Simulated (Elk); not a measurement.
**Which kernel shows the exciton? All-electron spectra of NaI (Fm-3m)**

Wanted: ε₂ and ε(0) of NaI (Fm-3m) at five levels, with cost.

Main program and level: Elk 11.2.3 (patched build); PBE with a scissors shift, linear response and BSE, all-electron APW+lo.

## Step 1: The starting structure

Symmetry: Fm-3m, No. 225, cubic system. The conventional cell has a = 6.473 Å, b = 6.473 Å, c = 6.473 Å, α = 90.00°, β = 90.00°, γ = 90.00°. Na has 6 I at 3.24 Å nearest. Nearest to I lie 6 Na at 3.24 Å. Farther neighbours and most contacts between anions are not listed.

The cell and positions come from the Crystallography Open Database and are kept as given unless a step says otherwise. Spin-orbit coupling is left out unless a step names it.

## Step 2: Ground state

File elk.in:

```
tasks
  0

xctype
  20

rgkmax
  8.5

gmaxvr
  18.0

lmaxapw
  10

lmaxo
  8

nxlo
  2

lorbcnd
  .true.

autolinengy
  .true.

tshift
  .false.

ngridk
  6 6 6

swidth
  0.0005

maxscl
  80

sppath
  './'

avec
  0.0000000000 6.1159096297 6.1159096297
  6.1159096297 -0.0000000000 6.1159096297
  6.1159096297 6.1159096297 -0.0000000000

atoms
  2
  'Na.in'
  1
  0.0000000000 0.0000000000 0.0000000000
  'I.in'
  1
  0.5000000000 0.5000000000 0.5000000000
```

Started as:

```console
$ OMP_NUM_THREADS=4 elk > log
```

Numbers of over 12 decimals in the logs are rounded to 6 here.

Log:

```text
┌─────────────────────────┐
│ Elk code version 11.2.3 │
└─────────────────────────┘

All units are atomic (Hartree, Bohr, etc.)

┌─────────────────────────────────────────────────┐
│ Ground-state run starting from atomic densities │
└─────────────────────────────────────────────────┘

Lattice vectors :
   0.000000000       6.115909630       6.115909630
   6.115909630      -0.000000000       6.115909630
   6.115909630       6.115909630      -0.000000000

Reciprocal lattice vectors :
 -0.5136754537      0.5136754537      0.5136754537
  0.5136754537     -0.5136754537      0.5136754537
  0.5136754537      0.5136754537     -0.5136754537

Unit cell volume      :    457.5232560
Brillouin zone volume :   0.5421586994

Muffin-tin inner radius fraction :   0.1000000000E-01

Nuclei treated as point charges

Species : 1 (Na)
 parameters loaded from : Na.in
 name : sodium
 nuclear charge    :   -11.00000000
 electronic charge :    11.00000000
 atomic mass :    41907.78703
 muffin-tin radius :    2.200000000
 number of radial points in muffin-tin :    793
 inner part over the whole radius :   0.9883648912E-02
 number on inner part of muffin-tin    :    551
 approximate nuclear radius :   0.5574345702E-04
 number of mesh points to nuclear radius :    238
 atomic positions (lattice), magnetic fields (Cartesian) :
  1 :   0.00000000  0.00000000  0.00000000    0.00000000  0.00000000  0.00000000

Species : 2 (I)
 parameters loaded from : I.in
 name : iodine
 nuclear charge    :   -53.00000000
 electronic charge :    53.00000000
 atomic mass :    231332.6972
 muffin-tin radius :    2.600000000
 number of radial points in muffin-tin :   1193
 inner part over the whole radius :   0.9964907323E-02
 number on inner part of muffin-tin    :    851
 approximate nuclear radius :   0.9002358621E-04
 number of mesh points to nuclear radius :    431
 atomic positions (lattice), magnetic fields (Cartesian) :
  1 :   0.50000000  0.50000000  0.50000000    0.00000000  0.00000000  0.00000000

Total number of atoms per unit cell :    2
Total muffin-tin volume :    118.2244147
 ratio of muffin-tin to unit cell volume :   0.2584008860

Spin treatment :
 spin-unpolarised

Number of Bravais lattice symmetries :   48
Number of crystal symmetries         :   48
Crystal has inversion symmetry
Real symmetric eigensolver will be used

k-point grid :      6     6     6
k-point offset :    0.000000000       0.000000000       0.000000000
k-point set is reduced with full crystal symmetry group
Total number of k-points :       16

Muffin-tin radius times maximum |G+k| :    8.500000000
 using average radius
Maximum |G+k| for APW functions       :    3.541666667
Maximum (1/2)|G+k|²                   :    6.271701389
Maximum |G| for potential and density :    18.00000000
Constant for pseudocharge density :   12
 order of it for each species :   19  19
[...]
sum of occupied eigenvalues :     -4431.1689876664
 electron kinetic            :      7708.4899178346
 core electron kinetic       :      7468.9454239074
 Coulomb                     :     -14794.330980991
 Coulomb potential           :     -11877.643400855
 nuclear-nuclear             :     -601.06653430095
 electron-nuclear            :     -16516.621783819
 Hartree                     :      2323.3573371286
 Madelung                    :     -8855.5092805637
 xc potential                :     -262.01550464635
 exchange                    :     -192.84902958189
 correlation                 :     -3.254492
 electron entropic           :    -0.10285740405994E-11
 total energy                :     -7281.9445851956

Difference between fixed linearisation and Fermi energies (dlefe) :  -0.1241642393

Density of states at Fermi energy :   0.1999003157E-06
 (states/Hartree/unit cell)

Estimated indirect band gap :   0.1397567115
 from k-point 1 to k-point 1
Estimated direct band gap   :   0.1397567115
 at k-point 1

Charges :
 core                        :    38.00000000
 valence                     :    26.00000000
 interstitial                :    2.989362466
 muffin-tins (core leakage)
  species : 1 (Na)
   atom 1                    :    10.00610162     ( -0.9715866023E-07)
  species : 2 (I)
   atom 1                    :    51.00453591     (  0.2012514473E-03)
 total in muffin-tins        :    61.01063753
 total calculated charge     :    63.99979865
 total charge                :    64.00000000
 error                       :   0.2013495320E-03

[... loops left out ...]

┌──────────────────┐
│ Loop number : 15 │
└──────────────────┘

Energies :
 Fermi                       :     0.37852731798693E-01
 sum of occupied eigenvalues :     -4424.7474071424
 electron kinetic            :      7708.0958516821
 core electron kinetic       :      7468.4649587449
 Coulomb                     :     -14793.613768972
 Coulomb potential           :     -11877.107885612
 nuclear-nuclear             :     -601.06653430095
 electron-nuclear            :     -16515.373892888
 Hartree                     :      2322.8266582166
 Madelung                    :     -8855.0598261664
 xc potential                :     -255.73537321262
 exchange                    :     -192.82476285313
 correlation                 :     -3.254236
 electron entropic           :    -0.10288678876255E-11
 total energy                :     -7281.5969166249

Difference between fixed linearisation and Fermi energies (dlefe) :  -0.1250108081

Density of states at Fermi energy :   0.1998993721E-06
 (states/Hartree/unit cell)

Estimated indirect band gap :   0.1337333064
 from k-point 1 to k-point 1
Estimated direct band gap   :   0.1337333064
 at k-point 1

Charges :
 core                        :    38.00000000
 valence                     :    26.00000000
 interstitial                :    2.994886020
 muffin-tins (core leakage)
  species : 1 (Na)
   atom 1                    :    10.01396762     ( -0.9715865668E-07)
  species : 2 (I)
   atom 1                    :    50.99114636     (  0.2010017487E-03)
 total in muffin-tins        :    61.00511398
 total calculated charge     :    63.99979894
 total charge                :    64.00000000
 error                       :   0.2010623445E-03

┌──────────────────────────────┐
│ Self-consistent loop stopped │
└──────────────────────────────┘

Warning : core states of species 2 leak from the muffin-tin :   0.2010017487E-03

Wrote STATE.OUT
```

Elapsed: 14 s, on 4 threads of Arm Neoverse V1, shared host; peak memory 0.21 GiB; 38 s of CPU time.

Gap 3.64 eV, least direct gap 3.64 eV on this mesh.

## Step 3: TB09 potential

The TB09 potential is fitted to give wider gaps than a GGA at the cost of a density functional; the difference of the two least direct gaps sets the scissors shift.

elk.in, as its differences from that of step 2:

```diff
@@ -4,3 +4,3 @@
 xctype
-  20
+  100 208 12
 
@@ -18,9 +18,3 @@
 
-nxlo
-  2
-
 lorbcnd
-  .true.
-
-autolinengy
   .true.
@@ -37,3 +31,12 @@
 maxscl
-  80
+  35
+
+mixtype
+  3
+
+epspot
+  1.e-5
+
+epsengy
+  1.0
```

Started as:

```console
$ OMP_NUM_THREADS=4 elk > log
```

Log:

```text
┌─────────────────────────┐
│ Elk code version 11.2.3 │
└─────────────────────────┘

All units are atomic (Hartree, Bohr, etc.)

┌─────────────────────────────────────────────────┐
│ Ground-state run starting from atomic densities │
└─────────────────────────────────────────────────┘

Lattice vectors :
   0.000000000       6.115909630       6.115909630
   6.115909630      -0.000000000       6.115909630
   6.115909630       6.115909630      -0.000000000

Reciprocal lattice vectors :
 -0.5136754537      0.5136754537      0.5136754537
[...]
muffin-tins (core leakage)
  species : 1 (Na)
   atom 1                    :    10.00097192     ( -0.9715865534E-07)
  species : 2 (I)
   atom 1                    :    51.11888876     (  0.1930806613E-03)
 total in muffin-tins        :    61.11986067
 total calculated charge     :    63.99980639
 total charge                :    64.00000000
 error                       :   0.1936094046E-03

Tran-Blaha '09 constant c :    1.285752403

┌──────────────────────────────┐
│ Self-consistent loop stopped │
└──────────────────────────────┘

Warning : core states of species 2 leak from the muffin-tin :   0.1930806613E-03

Wrote STATE.OUT
[key lines of the parts left out:]
total energy                :     -7085.2051747905
```

Run time: 58 s. Hardware: 4 threads; peak memory 0.24 GiB.

Gap 5.53 eV, least direct gap 5.53 eV on this mesh. The potential's own target was not met, but the gap had settled. The shift taken is 1.887 eV.

## Step 4: Shifted mesh for spectra

Spectra converge faster on a mesh shifted off the symmetry points, so the states are solved again there.

elk.in, as its differences from that of step 3:

```diff
@@ -4,3 +4,3 @@
 xctype
-  100 208 12
+  20
 
@@ -18,3 +18,9 @@
 
+nxlo
+  2
+
 lorbcnd
+  .true.
+
+autolinengy
   .true.
@@ -25,3 +31,3 @@
 ngridk
-  6 6 6
+  4 4 4
 
@@ -31,12 +37,9 @@
 maxscl
-  35
+  80
 
-mixtype
-  3
+vkloff
+  0.05 0.15 0.25
 
-epspot
-  1.e-5
-
-epsengy
-  1.0
+nempty
+  10
```

Started as:

```console
$ OMP_NUM_THREADS=4 elk > log
```

Log:

```text
┌─────────────────────────┐
│ Elk code version 11.2.3 │
└─────────────────────────┘

All units are atomic (Hartree, Bohr, etc.)

┌─────────────────────────────────────────────────┐
│ Ground-state run starting from atomic densities │
└─────────────────────────────────────────────────┘

Lattice vectors :
   0.000000000       6.115909630       6.115909630
   6.115909630      -0.000000000       6.115909630
   6.115909630       6.115909630      -0.000000000

Reciprocal lattice vectors :
 -0.5136754537      0.5136754537      0.5136754537
[...]
interstitial                :    2.994106290
 muffin-tins (core leakage)
  species : 1 (Na)
   atom 1                    :    10.01385304     ( -0.9715865490E-07)
  species : 2 (I)
   atom 1                    :    50.99204067     (  0.2010200162E-03)
 total in muffin-tins        :    61.00589371
 total calculated charge     :    63.99979623
 total charge                :    64.00000000
 error                       :   0.2037715996E-03

┌──────────────────────────────┐
│ Self-consistent loop stopped │
└──────────────────────────────┘

Warning : core states of species 2 leak from the muffin-tin :   0.2010200162E-03

Wrote STATE.OUT
[key lines of the parts left out:]
total energy                :     -7281.5968022804
```

Run time: 35 s. Hardware: 4 threads; peak memory 0.23 GiB; 2 min of CPU time.

Gap 3.77 eV, least direct gap 3.77 eV on this mesh.

## Step 5: Independent particles

The simplest spectrum: a sum over transitions, no local fields.

elk.in, as its differences from that of step 4:

```diff
@@ -1,3 +1,4 @@
 tasks
-  0
+  120
+  121
 
@@ -33,8 +34,2 @@
 
-swidth
-  0.0005
-
-maxscl
-  80
-
 vkloff
@@ -44,2 +39,20 @@
   10
+
+swidth
+  0.00551
+
+scissor
+  0.06934
+
+gmaxrf
+  2.5
+
+wplot
+  290 100 0
+  0.0 0.5338
+
+optcomp
+  1 1
+  2 2
+  3 3
```

Started as:

```console
$ OMP_NUM_THREADS=4 elk > log
```

Log:

```text
┌─────────────────────────────────┐
│ Elk code version 11.2.3 started │
└─────────────────────────────────┘

Info(readinput): the functional depends on the density's gradient
 muffin-tin radial points multiplied by    2.00000
 (not where nrmtscf is given)

┌────────────────────┐
│ Current task : 120 │
└────────────────────┘

Info(genpmat): 1 of 64 k-points
Info(genpmat): 2 of 64 k-points
[... further progress lines ...]

Info(writepmat):
 momentum matrix elements written to file PMAT.OUT

┌────────────────────┐
│ Current task : 121 │
└────────────────────┘
Info(dielectric): 1 of 64 k-points
Info(dielectric): 2 of 64 k-points
[... further progress lines ...]

Info(dielectric):
 dielectric tensor written to EPSILON_ij.OUT
 optical conductivity written to SIGMA_ij.OUT
 for components
  i = 1, j = 1
  i = 2, j = 2
  i = 3, j = 3

┌──────────────────┐
│ Elk code stopped │
└──────────────────┘
```

Wall time 2.2 s (4 threads); peak memory 0.16 GiB; 6.8 s of CPU time.

ε(0) = 3.20, tallest peak 7.86 at 8.01 eV.

## Step 6: RPA with local fields

Local fields come in through the Hartree kernel.

elk.in, as its differences from that of step 5:

```diff
@@ -1,4 +1,3 @@
 tasks
-  120
-  121
+  320
 
@@ -47,3 +46,3 @@
 gmaxrf
-  2.5
+  1.5
 
@@ -57,2 +56,5 @@
   3 3
+
+fxctype
+  1
```

Started as:

```console
$ OMP_NUM_THREADS=4 elk > log
```

Log:

```text
┌─────────────────────────────────┐
│ Elk code version 11.2.3 started │
└─────────────────────────────────┘

Info(readinput): the functional depends on the density's gradient
 muffin-tin radial points multiplied by    2.00000
 (not where nrmtscf is given)

┌────────────────────┐
│ Current task : 320 │
└────────────────────┘
Info(tddftlr): 1 of 64 k-points
Info(tddftlr): 3 of 64 k-points
[... further progress lines ...]

Info(tddftlr):
 Dielectric tensor written to EPSILON_TDDFT_ij.OUT
 Inverse written to EPSINV_TDDFT_ij.OUT
 Macroscopic part written to EPSM_TDDFT_ij.OUT
 for components
  i = 1, j = 1
  i = 2, j = 2
  i = 3, j = 3

 Faraday angle parameters Δδ and Δβ written to FARADAY.OUT
 MOKE Kerr angle written to KERR_TDDFT.OUT
 Magnetic linear dichroism (MLD) spectrum written to MLD.OUT

 Note that the q-vector is zero and therefore the head of the
 tensor is a 3 × 3 matrix and the wings are 3 × ngrf matrices

┌──────────────────┐
│ Elk code stopped │
└──────────────────┘
```

The job ended after 7.4 s (4 threads; peak memory 0.17 GiB; 28 s of CPU time).

ε(0) = 2.72, tallest peak 5.31 at 8.06 eV.

## Step 7: Bootstrap kernel

The bootstrap kernel is long-ranged and tied to the screening, and can bind an exciton.

elk.in, as its differences from that of step 6:

```diff
@@ -58,3 +58,3 @@
 fxctype
-  1
+  210
```

Started as:

```console
$ OMP_NUM_THREADS=4 elk > log
```

Log:

```text
┌─────────────────────────────────┐
│ Elk code version 11.2.3 started │
└─────────────────────────────────┘

Info(readinput): the functional depends on the density's gradient
 muffin-tin radial points multiplied by    2.00000
 (not where nrmtscf is given)

┌────────────────────┐
│ Current task : 320 │
└────────────────────┘
Info(tddftlr): 1 of 64 k-points
Info(tddftlr): 2 of 64 k-points
[... further progress lines ...]
Info(tddftlr): done 10 bootstrap iterations
 head of matrix v⁻¹⸍² f_xc v⁻¹⸍² :   0.2321522602
  multiplied by -4π gives α :   -2.917311341

Info(tddftlr):
 Dielectric tensor written to EPSILON_TDDFT_ij.OUT
 Inverse written to EPSINV_TDDFT_ij.OUT
 Macroscopic part written to EPSM_TDDFT_ij.OUT
 for components
  i = 1, j = 1
  i = 2, j = 2
  i = 3, j = 3

 Faraday angle parameters Δδ and Δβ written to FARADAY.OUT
 MOKE Kerr angle written to KERR_TDDFT.OUT
 Magnetic linear dichroism (MLD) spectrum written to MLD.OUT

 Note that the q-vector is zero and therefore the head of the
 tensor is a 3 × 3 matrix and the wings are 3 × ngrf matrices

┌──────────────────┐
│ Elk code stopped │
└──────────────────┘
```

The job ended after 7.5 s (4 threads; peak memory 0.17 GiB; 27 s of CPU time).

ε(0) = 3.15, tallest peak 9.43 at 7.01 eV.

## Step 8: Adiabatic LDA kernel

A local kernel lacks the 1/q² term that binds excitons in a solid.

elk.in, as its differences from that of step 7:

```diff
@@ -58,3 +58,3 @@
 fxctype
-  210
+  3
```

Started as:

```console
$ OMP_NUM_THREADS=4 elk > log
```

Log:

```text
┌─────────────────────────────────┐
│ Elk code version 11.2.3 started │
└─────────────────────────────────┘

Info(readinput): the functional depends on the density's gradient
 muffin-tin radial points multiplied by    2.00000
 (not where nrmtscf is given)

┌────────────────────┐
│ Current task : 320 │
└────────────────────┘
Info(tddftlr): 1 of 64 k-points
Info(tddftlr): 2 of 64 k-points
[... further progress lines ...]

Info(tddftlr):
 Dielectric tensor written to EPSILON_TDDFT_ij.OUT
 Inverse written to EPSINV_TDDFT_ij.OUT
 Macroscopic part written to EPSM_TDDFT_ij.OUT
 for components
  i = 1, j = 1
  i = 2, j = 2
  i = 3, j = 3

 Faraday angle parameters Δδ and Δβ written to FARADAY.OUT
 MOKE Kerr angle written to KERR_TDDFT.OUT
 Magnetic linear dichroism (MLD) spectrum written to MLD.OUT

 Note that the q-vector is zero and therefore the head of the
 tensor is a 3 × 3 matrix and the wings are 3 × ngrf matrices

┌──────────────────┐
│ Elk code stopped │
└──────────────────┘
```

Elapsed: 9.8 s, on 4 threads; peak memory 0.17 GiB.

ε(0) = 2.85, tallest peak 5.80 at 8.01 eV.

## Step 9: Inverse dielectric matrix

The static inverse dielectric matrix screens the electron-hole attraction in the next steps.

elk.in, as its differences from that of step 8:

```diff
@@ -1,3 +1,3 @@
 tasks
-  320
+  180
 
@@ -46,3 +46,3 @@
 gmaxrf
-  1.5
+  2.5
 
@@ -56,5 +56,2 @@
   3 3
-
-fxctype
-  3
```

Started as:

```console
$ OMP_NUM_THREADS=4 elk > log
```

Log:

```text
┌─────────────────────────────────┐
│ Elk code version 11.2.3 started │
└─────────────────────────────────┘

Info(readinput): the functional depends on the density's gradient
 muffin-tin radial points multiplied by    2.00000
 (not where nrmtscf is given)

┌────────────────────┐
│ Current task : 180 │
└────────────────────┘

Info(epsinv): 1 of 8 q-points
Info(epsinv): 2 of 8 q-points
[... further progress lines ...]

Info(writeepsinv):
 inverse RPA dielectric function, ϵ⁻¹(G,G',q,w), written to EPSINV.OUT

┌──────────────────┐
│ Elk code stopped │
└──────────────────┘
```

Wall time 99 s (4 threads); peak memory 0.17 GiB.

## Step 10: BSE

Light makes an electron and a hole together. The Bethe-Salpeter equation adds their screened attraction and their exchange, in a window of bands around the gap.

elk.in, as its differences from that of step 9:

```diff
@@ -1,3 +1,5 @@
 tasks
-  180
+  185
+  186
+  187
 
@@ -57,2 +59,8 @@
 
+nvbse
+  3
+
+ncbse
+  3
+
 sppath
```

Started as:

```console
$ OMP_NUM_THREADS=4 elk > log
```

Log:

```text
┌─────────────────────────────────┐
│ Elk code version 11.2.3 started │
└─────────────────────────────────┘

Info(readinput): the functional depends on the density's gradient
 muffin-tin radial points multiplied by    2.00000
 (not where nrmtscf is given)

┌────────────────────┐
│ Current task : 185 │
└────────────────────┘

Info(writehmlbse): setting up BSE Hamiltonian matrix
Info(hmlxbse): 1 of 64 k-points
Info(hmlxbse): 2 of 64 k-points
[... further progress lines ...]

Info(writehmlbse): BSE Hamiltonian matrix written to HMLBSE.OUT

┌────────────────────┐
│ Current task : 186 │
└────────────────────┘
Info(writeevbse): diagonalising the BSE Hamiltonian matrix

Info(writeevbse):
 BSE eigenvectors and eigenvalues written to EVBSE.OUT
 BSE eigenvalues written to EIGVAL_BSE.OUT

┌────────────────────┐
│ Current task : 187 │
└────────────────────┘

Info(dielectric_bse):
 dielectric tensor written to EPSILON_BSE_ij.OUT
 for components
  i = 1, j = 1
  i = 2, j = 2
  i = 3, j = 3

┌──────────────────┐
│ Elk code stopped │
└──────────────────┘
```

Elapsed: 51 s, on 4 threads; peak memory 0.18 GiB.

ε(0) = 3.19, tallest peak 11.8 at 5.71 eV; lowest state 4.766 eV.

The ε₂, BSE has structure finer than the step of the table below, so its rows give means over 0.5 eV, whole bins alone (the curve runs from 0 to 14.5 eV). Peaks (eV: height): 4.81: 5.67, 5.71: 11.8, 7.11: 7.36.

Broadening 0.15 eV; scissors 1.89 eV from TB09; shifted mesh; transition window only; mean of xx, yy and zz. Limits: finite bands, cutoff and mesh; exciton not shown settled in the k mesh. ε₂, BSE against photon energy; means over each step:

photon energy (eV), ε₂, BSE and a bar:
```
      0.5        0.0 
      1.0        0.0 
      1.5        0.0 
      2.0        0.0 
      2.5        0.1 
      3.0        0.1 
      3.5        0.2 #
      4.0        0.4 ##
      4.5        2.0 #########
      5.0        3.2 ###############
      5.5        5.4 #########################
      6.0        6.5 ##############################
      6.5        3.5 ################
      7.0        6.0 ###########################
      7.5        4.5 #####################
      8.0        3.2 ###############
      8.5        2.9 #############
      9.0        3.0 ##############
      9.5        1.8 ########
     10.0        0.9 ####
     10.5        0.4 ##
     11.0        0.2 #
     11.5        0.1 
     12.0        0.1 
     12.5        0.0 
     13.0        0.0 
     13.5        0.0 
     14.0        0.0
```

(Continued in part 2 of 2.)

[Paths, hosts, dates, memory and timing lines, banners, echoed tables and standing remarks are left out of the program output.]

[Logs are printed without paths, hosts, clocks, repeated set-up lines and the standing remarks that a program may print on its own settings, such as how far it seeks lower states.]

[Runs of the session that timed out or met a known fault of the program may be left out.]

[Hosts, paths, dates, database ids (printed as entryN), source tags and the programs' standing remarks are cut or masked in the printed files.]
